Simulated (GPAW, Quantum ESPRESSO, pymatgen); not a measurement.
**Which functional reproduces the cell of Silicon?**

A determination of Silicon (doi:10.1107/S0021889875010965, 1975; from the Crystallography Open Database) has the symmetry Fd-3m by its coordinates and, in the standard setting, a = 5.4309 Å, at 298.15 K. Of 3 other database entries left by a screen for date, conditions and known doubts (one for each paper, copies merged, outliers from papers on other subjects dropped), 3 agree within 0.3 % on the edges; their volumes differ by -0.2 to 0.0 %. An edge of 5.4313 Å at 300 K is reported in pmc:8086158. The database also has entries of this formula in Cmce, P6_3/mmc and Ia-3, which weren't examined. The calculations give a static lattice, without the thermal and zero-point expansion that the measured cell holds, so a cell somewhat smaller than measured can be the better one. How near does each level of theory come, and at what cost?

Calculated with Quantum ESPRESSO 7.5; plane-wave DFT, scalar-relativistic, without spin-orbit coupling; levels PBE, PBEsol, LDA, rVV10, rev-vdW-DF2 and PBE-D3(BJ), program as each step says.

### 1. Set-up

The structure is cubic, space group Fd-3m (No. 227). The conventional cell has a = 5.431 Å, b = 5.431 Å, c = 5.431 Å, α = 90.00°, β = 90.00°, γ = 90.00°. Si has 4 Si at 2.35 Å nearest.

### 2. PBE, the base run (Quantum ESPRESSO, GBRV 1.5 ultrasoft)

The work starts with PBE at the base settings of this series. The cutoff is 544 eV.

pw.in

```
&control
  calculation = 'vc-relax'
  pseudo_dir = './'
  outdir = './tmp'
  disk_io = 'none'
  tstress = .true.
  tprnfor = .true.
  forc_conv_thr = 3.89e-04
  etot_conv_thr = 1.0e-4
  nstep = 60
/
&system
  ibrav = 0
  nat = 2
  ntyp = 1
  ecutwfc = 40
  ecutrho = 240
  occupations = 'smearing'
  smearing = 'fd'
  degauss = 0.00367
/
&electrons
  conv_thr = 1.0e-08
  mixing_beta = 0.4
  electron_maxstep = 120
/
&ions
/
&cell
  press_conv_thr = 0.15
/
ATOMIC_SPECIES
  Si 28.085 si_pbe_v1.uspp.F.UPF
CELL_PARAMETERS angstrom
  0.00000000 2.71547050 2.71547050
  2.71547050 0.00000000 2.71547050
  2.71547050 2.71547050 0.00000000
ATOMIC_POSITIONS crystal
  Si 0.00000000 0.00000000 0.00000000
  Si 0.25000000 0.25000000 0.25000000
K_POINTS automatic
  11 11 11 0 0 0
```

Launch:

```sh
$ OMP_NUM_THREADS=1 mpirun -n 4 pw.x -nk 4 -in pw.in > pw.x.log
```

What it wrote:

```text
Program PWSCF v.7.5 starts

     This program is part of the open-source Quantum ESPRESSO suite
     for quantum simulation of materials; please cite
         "P. Giannozzi et al., J. Phys.:Condens. Matter 21 395502 (2009);
         "P. Giannozzi et al., J. Phys.:Condens. Matter 29 465901 (2017);
         "P. Giannozzi et al., J. Chem. Phys. 152 154105 (2020);
          URL
     in publications or presentations arising from this work. More details at

     Parallel version (MPI & OpenMP), running on       4 processor cores
     Number of MPI processes:                 4
     Threads/MPI process:                     1

     MPI processes distributed on     1 nodes
     546111 MiB available memory on the printing compute node when the environment starts

     Current dimensions of program PWSCF are:
     Max number of different atomic species (ntypx) = 10
     Max number of k-points (npk) =  40000
     Max angular momentum in pseudopotentials (lmaxx) =  4
     Message from routine setup:
     using ibrav=0 with symmetry is DISCOURAGED, use correct ibrav instead

     K-points division:     npool     =       4
     Subspace diagonalization in iterative solution of the eigenvalue problem:
     a serial algorithm will be used

     G-vector sticks info
     --------------------
     sticks:   dense  smooth     PW     G-vecs:    dense   smooth      PW
     Sum         859     583    187                16889     9257    1639

     Using Slab Decomposition

     bravais-lattice index     =            0
     lattice parameter (alat)  =       7.2570  a.u.
     unit-cell volume          =     270.2476 (a.u.)^3
     number of atoms/cell      =            2
     number of atomic types    =            1
     number of electrons       =         8.00
     number of Kohn-Sham states=            8
     kinetic-energy cutoff     =      40.0000  Ry
     charge density cutoff     =     240.0000  Ry
     scf convergence threshold =      1.0E-08
     mixing beta               =       0.4000
     number of iterations used =            8  plain     mixing
     energy convergence thresh.=      1.0E-04
     force convergence thresh. =      3.9E-04
     press convergence thresh. =      1.5E-01
     Exchange-correlation= SLA  PW   PBE  PBE
                           (   1   4   3   4   0   0   0)
     nstep                     =           60

     celldm(1)=   7.257031  celldm(2)=   0.000000  celldm(3)=   0.000000
     celldm(4)=   0.000000  celldm(5)=   0.000000  celldm(6)=   0.000000

     crystal axes: (cart. coord. in units of alat)
               a(1) = (   0.000000   0.707107   0.707107 )
               a(2) = (   0.707107   0.000000   0.707107 )
               a(3) = (   0.707107   0.707107   0.000000 )

     reciprocal axes: (cart. coord. in units 2 pi/alat)
               b(1) = ( -0.707107  0.707107  0.707107 )
               b(2) = (  0.707107 -0.707107  0.707107 )
               b(3) = (  0.707107  0.707107 -0.707107 )

     PseudoPot. # 1 for Si read from file:
     ./si_pbe_v1.uspp.F.UPF
     Pseudo is Ultrasoft + core correction, Zval =  4.0
     Generated by new atomic code, or converted to UPF format
     Using radial grid of  899 points,  6 beta functions with:
                l(1) =   0
                l(2) =   0
                l(3) =   1
                l(4) =   1
                l(5) =   2
                l(6) =   2
     Q(r) pseudized with  8 coefficients,  rinner =    0.900   0.900   0.900
                                                       0.900   0.900

     atomic species   valence    mass     pseudopotential
     Si                4.00    28.08500     Si( 1.00)

     48 Sym. Ops., with inversion, found (24 have fractional translation)

   Cartesian axes

     site n.     atom                  positions (alat units)
         1        Si     tau(   1) = (   0.0000000   0.0000000   0.0000000  )
         2        Si     tau(   2) = (   0.3535534   0.3535534   0.3535534  )

     number of k points=    56  Fermi-Dirac smearing, width (Ry)=  0.0037
     [... k-point list left out ...]

     Dense  grid:    16889 G-vectors     FFT dimensions: (  36,  36,  36)

     Smooth grid:     9257 G-vectors     FFT dimensions: (  32,  32,  32)

     Estimated max dynamical RAM per process >      28.45 MB

     Estimated total dynamical RAM >     101.43 MB

     Initial potential from superposition of free atoms

     starting charge       7.9987, renormalised to       8.0000
     Starting wfcs are    8 randomized atomic wfcs

     total cpu time spent up to now is        0.4 secs

     per-process dynamical memory:    18.8 Mb

     Self-consistent Calculation

     iteration #  1     ecut=    40.00 Ry     beta= 0.40
     Davidson diagonalization with overlap
     ethr =  1.00E-02,  avg # of iterations =  4.1

     Threshold (ethr) on eigenvalues was too large:
     Diagonalizing with lowered threshold

     Davidson diagonalization with overlap
     ethr =  6.71E-04,  avg # of iterations =  1.4

     total cpu time spent up to now is        0.8 secs

     total energy              =     -19.19453418 Ry
     estimated scf accuracy    <       0.05612836 Ry

     iteration #  2     ecut=    40.00 Ry     beta= 0.40
     Davidson diagonalization with overlap
[...]
G-vector sticks info
     --------------------
     sticks:   dense  smooth     PW     G-vecs:    dense   smooth      PW
     Sum         877     583    187                17261     9409    1687

     Using Slab Decomposition

     bravais-lattice index     =            0
     lattice parameter (alat)  =       7.2570  a.u.
     unit-cell volume          =     275.7692 (a.u.)^3
     number of atoms/cell      =            2
     number of atomic types    =            1
     number of electrons       =         8.00
     number of Kohn-Sham states=            8
     kinetic-energy cutoff     =      40.0000  Ry
     charge density cutoff     =     240.0000  Ry
     scf convergence threshold =      1.0E-10
     mixing beta               =       0.4000
     number of iterations used =            8  plain     mixing
     press convergence thresh. =      1.5E-01
     Exchange-correlation= SLA  PW   PBE  PBE
                           (   1   4   3   4   0   0   0)

     celldm(1)=   7.257031  celldm(2)=   0.000000  celldm(3)=   0.000000
     celldm(4)=   0.000000  celldm(5)=   0.000000  celldm(6)=   0.000000

     crystal axes: (cart. coord. in units of alat)
               a(1) = (  -0.000000   0.711890   0.711890 )
               a(2) = (   0.711890  -0.000000   0.711890 )
               a(3) = (   0.711890   0.711890  -0.000000 )

     reciprocal axes: (cart. coord. in units 2 pi/alat)
               b(1) = ( -0.702356  0.702356  0.702356 )
               b(2) = (  0.702356 -0.702356  0.702356 )
               b(3) = (  0.702356  0.702356 -0.702356 )

     PseudoPot. # 1 for Si read from file:
     ./si_pbe_v1.uspp.F.UPF
     Pseudo is Ultrasoft + core correction, Zval =  4.0
     Generated by new atomic code, or converted to UPF format
     Using radial grid of  899 points,  6 beta functions with:
                l(1) =   0
                l(2) =   0
                l(3) =   1
                l(4) =   1
                l(5) =   2
                l(6) =   2
     Q(r) pseudized with  8 coefficients,  rinner =    0.900   0.900   0.900
                                                       0.900   0.900

     atomic species   valence    mass     pseudopotential
     Si                4.00    28.08500     Si( 1.00)

     48 Sym. Ops., with inversion, found (24 have fractional translation)

   Cartesian axes

     site n.     atom                  positions (alat units)
         1        Si     tau(   1) = (   0.0000000  -0.0000000  -0.0000000  )
         2        Si     tau(   2) = (   0.3559451   0.3559451   0.3559451  )

     number of k points=    56  Fermi-Dirac smearing, width (Ry)=  0.0037
     [... k-point list left out ...]

     Dense  grid:    17261 G-vectors     FFT dimensions: (  40,  40,  40)

     Smooth grid:     9409 G-vectors     FFT dimensions: (  32,  32,  32)

     Estimated max dynamical RAM per process >      30.27 MB

     Estimated total dynamical RAM >     108.42 MB

     Initial potential from superposition of free atoms

     starting charge       7.9987, renormalised to       8.0000
     Starting wfcs are    8 randomized atomic wfcs

[...]
per-process dynamical memory:    31.8 Mb

     Self-consistent Calculation

[...]
total energy              =     -19.19342431 Ry
[...]
iteration #  4     ecut=    40.00 Ry     beta= 0.40
     Davidson diagonalization with overlap
     ethr =  2.71E-06,  avg # of iterations =  2.3

     total cpu time spent up to now is        6.5 secs

     total energy              =     -19.19345278 Ry
     estimated scf accuracy    <       0.00000104 Ry

     iteration #  5     ecut=    40.00 Ry     beta= 0.40
     Davidson diagonalization with overlap
     ethr =  1.30E-08,  avg # of iterations =  2.8

     total cpu time spent up to now is        6.7 secs

     total energy              =     -19.19345364 Ry
     estimated scf accuracy    <       0.00000016 Ry

     iteration #  6     ecut=    40.00 Ry     beta= 0.40
     Davidson diagonalization with overlap
     ethr =  2.04E-09,  avg # of iterations =  2.0

     total cpu time spent up to now is        6.9 secs

     total energy              =     -19.19345367 Ry
     estimated scf accuracy    <          9.3E-09 Ry

     iteration #  7     ecut=    40.00 Ry     beta= 0.40
     Davidson diagonalization with overlap
     ethr =  1.17E-10,  avg # of iterations =  2.6

     total cpu time spent up to now is        7.1 secs

     total energy              =     -19.19345368 Ry
     estimated scf accuracy    <          1.5E-09 Ry

     iteration #  8     ecut=    40.00 Ry     beta= 0.40
     Davidson diagonalization with overlap
     ethr =  1.85E-11,  avg # of iterations =  2.2

     total cpu time spent up to now is        7.3 secs

     End of self-consistent calculation
     [... eigenvalues left out ...]
     the Fermi energy is     6.2819 ev

!    total energy              =     -19.19345368 Ry
     estimated scf accuracy    <          2.3E-11 Ry
     smearing contrib. (-TS)   =      -0.00000093 Ry
     internal energy E=F+TS    =     -19.19345275 Ry

     The total energy is F=E-TS. E is the sum of the following terms:
     one-electron contribution =       4.95286048 Ry
     hartree contribution      =       1.13374139 Ry
     xc contribution           =      -8.59687868 Ry
     ewald contribution        =     -16.68317594 Ry

     convergence has been achieved in   8 iterations

     Forces acting on atoms (cartesian axes, Ry/au):

     atom    1 type  1   force =     0.00000000    0.00000000    0.00000000
     atom    2 type  1   force =    -0.00000000    0.00000000   -0.00000000

     Total force =     0.000000     Total SCF correction =     0.000000

     Computing stress (Cartesian axis) and pressure

          total   stress  (Ry/bohr**3)                   (kbar)     P=        0.01
   0.00000005   0.00000000   0.00000000            0.01        0.00        0.00
   0.00000000   0.00000005   0.00000000            0.00        0.01        0.00
   0.00000000   0.00000000   0.00000005            0.00        0.00        0.01

     Message from routine punch:
     Nothing written, as per user request (disk_io='none')

     [... timings left out ...]
=------------------------------------------------------------------------------=
   JOB DONE.
=------------------------------------------------------------------------------=
```

It took 8.1 s on 4 MPI ranks of Arm Neoverse V2, shared host; peak memory 0.27 GiB.

Relaxation path:

| step | energy less that of the first step (eV) | largest force (eV/Å) | volume (Å³) |
| --- | --- | --- | --- |
| 1 | 0.0000 | 0.0000 | 40.05 |
| 2 | -0.0034 | 0.0000 | 40.43 |
| 3 | -0.0047 | 0.0000 | 40.85 |
| 4 | -0.0047 | 0.0000 | 40.86 |
| 5 | -0.0047 | 0.0000 | 40.86 |

```
conventional cell, symmetrised  before  after  change
                         a (Å)   5.431  5.468  +0.7 %
                         b (Å)   5.431  5.468  +0.7 %
                         c (Å)   5.431  5.468  +0.7 %
              volume (Å³/atom)   20.02  20.43  +2.0 %
```

The relaxed structure:

```
CELL_PARAMETERS angstrom
0.00000 2.73384 2.73384
2.73384 0.00000 2.73384
2.73384 2.73384 0.00000
ATOMIC_POSITIONS crystal
Si 0.00000 0.00000 0.00000
Si 0.25000 0.25000 0.25000
```

Quantum ESPRESSO ends a cell relaxation with one calculation on a basis chosen anew, whose energy isn't comparable with those of the walk. The program keeps the symmetry of the start, so no distortion to lower symmetry was tested.

Conventional cell: a = 5.4677 Å (+0.68 %); volume 20.432 Å³ an atom.

PBE: volume error +2.0 %.

### 3. PBEsol

PBEsol was built with lattice constants of solids in mind.

pw.in, as its differences from that of step 2:

```diff
@@ -32,3 +32,3 @@
 ATOMIC_SPECIES
-  Si 28.085 si_pbe_v1.uspp.F.UPF
+  Si 28.085 si_pbesol_v1.uspp.F.UPF
 CELL_PARAMETERS angstrom
```

What it wrote:

```text
[banner, memory and clock lines left out]
Program PWSCF v.7.5 starts

          URL

     Message from routine setup:
     using ibrav=0 with symmetry is DISCOURAGED, use correct ibrav instead

     G-vector sticks info

     bravais-lattice index     =            0
     lattice parameter (alat)  =       7.2570  a.u.
     unit-cell volume          =     270.2476 (a.u.)^3
     number of atoms/cell      =            2
[...]
Total force =     0.000000     Total SCF correction =     0.000000

     Computing stress (Cartesian axis) and pressure

          total   stress  (Ry/bohr**3)                   (kbar)     P=        0.05
[...]
0.00000000   0.00000035   0.00000000            0.00        0.05        0.00
   0.00000000   0.00000000   0.00000035            0.00        0.00        0.05

     Message from routine punch:
     Nothing written, as per user request (disk_io='none')

     [... timings left out ...]
[key lines of the parts left out:]
!    total energy              =     -19.11998089 Ry
the Fermi energy is     6.3658 ev
convergence has been achieved in   8 iterations
```

It took 6.3 s on 4 MPI ranks; peak memory 0.27 GiB.

Conventional cell: a = 5.4320 Å (+0.02 %); volume 20.035 Å³ an atom.

PBEsol: volume error +0.1 %, against +2.0 % for PBE; the edges move by 0.65 % at most.

### 4. LDA

The local density approximation comes next; it usually gives cells that are too small.

pw.in, as its differences from that of step 3:

```diff
@@ -32,3 +32,3 @@
 ATOMIC_SPECIES
-  Si 28.085 si_pbesol_v1.uspp.F.UPF
+  Si 28.085 si_lda_v1.uspp.F.UPF
 CELL_PARAMETERS angstrom
```

What it wrote:

```text
[banner, memory and clock lines left out]
Program PWSCF v.7.5 starts

          URL

     Message from routine setup:
     using ibrav=0 with symmetry is DISCOURAGED, use correct ibrav instead

     G-vector sticks info

     bravais-lattice index     =            0
     lattice parameter (alat)  =       7.2570  a.u.
     unit-cell volume          =     270.2476 (a.u.)^3
     number of atoms/cell      =            2
[...]
Total force =     0.000000     Total SCF correction =     0.000000

     Computing stress (Cartesian axis) and pressure

          total   stress  (Ry/bohr**3)                   (kbar)     P=       -0.01
[...]
-0.00000000  -0.00000007  -0.00000000           -0.00       -0.01       -0.00
  -0.00000000  -0.00000000  -0.00000007           -0.00       -0.00       -0.01

     Message from routine punch:
     Nothing written, as per user request (disk_io='none')

     [... timings left out ...]
[key lines of the parts left out:]
!    total energy              =     -19.26061341 Ry
the Fermi energy is     6.3994 ev
convergence has been achieved in   8 iterations
```

It took 7.5 s on 4 MPI ranks; peak memory 0.26 GiB.

Conventional cell: a = 5.4003 Å (-0.56 %); volume 19.686 Å³ an atom.

LDA: volume error -1.7 %, against +2.0 % for PBE; the edges move by 1.23 % at most.

### 5. rVV10

rVV10 joins a stiff exchange to a nonlocal correlation term; it runs on the PBE potentials.

pw.in, as its differences from that of step 4:

```diff
@@ -20,2 +20,3 @@
   degauss = 0.00367
+  input_dft = 'rvv10'
 /
@@ -32,3 +33,3 @@
 ATOMIC_SPECIES
-  Si 28.085 si_lda_v1.uspp.F.UPF
+  Si 28.085 si_pbe_v1.uspp.F.UPF
 CELL_PARAMETERS angstrom
```

What it wrote:

```text
[banner, memory and clock lines left out]
Program PWSCF v.7.5 starts

          URL

     IMPORTANT: XC functional enforced from input :
     Exchange-correlation= RVV10
                           (   1   4  13   4  26   0   0)
     Any further DFT definition will be discarded
     Please, verify this is what you really want

     Message from routine setup:
     using ibrav=0 with symmetry is DISCOURAGED, use correct ibrav instead

     G-vector sticks info
[...]
Total force =     0.000000     Total SCF correction =     0.000000

     Computing stress (Cartesian axis) and pressure

          total   stress  (Ry/bohr**3)                   (kbar)     P=        0.02
[...]
0.00000000   0.00000015   0.00000000            0.00        0.02        0.00
   0.00000000   0.00000000   0.00000015            0.00        0.00        0.02

     Message from routine punch:
     Nothing written, as per user request (disk_io='none')

     [... timings left out ...]
[key lines of the parts left out:]
!    total energy              =     -19.27402132 Ry
the Fermi energy is     6.2131 ev
convergence has been achieved in   8 iterations
```

Elapsed: 14 s, on 4 MPI ranks; peak memory 0.36 GiB.

Conventional cell: a = 5.4966 Å (+1.21 %); volume 20.758 Å³ an atom.

rVV10: volume error +3.7 %, against +2.0 % for PBE; the edges move by 0.53 % at most.

(Continued in part 2 of 2.)

[Logs are printed without paths, hosts, clocks, repeated set-up lines and the standing remarks that a program may print on its own settings, such as how far it seeks lower states.]

[Hosts, paths, dates, database ids (printed as entryN), source tags and the programs' standing remarks are cut or masked in the printed files.]

[Quantum ESPRESSO's closing line is left out.]
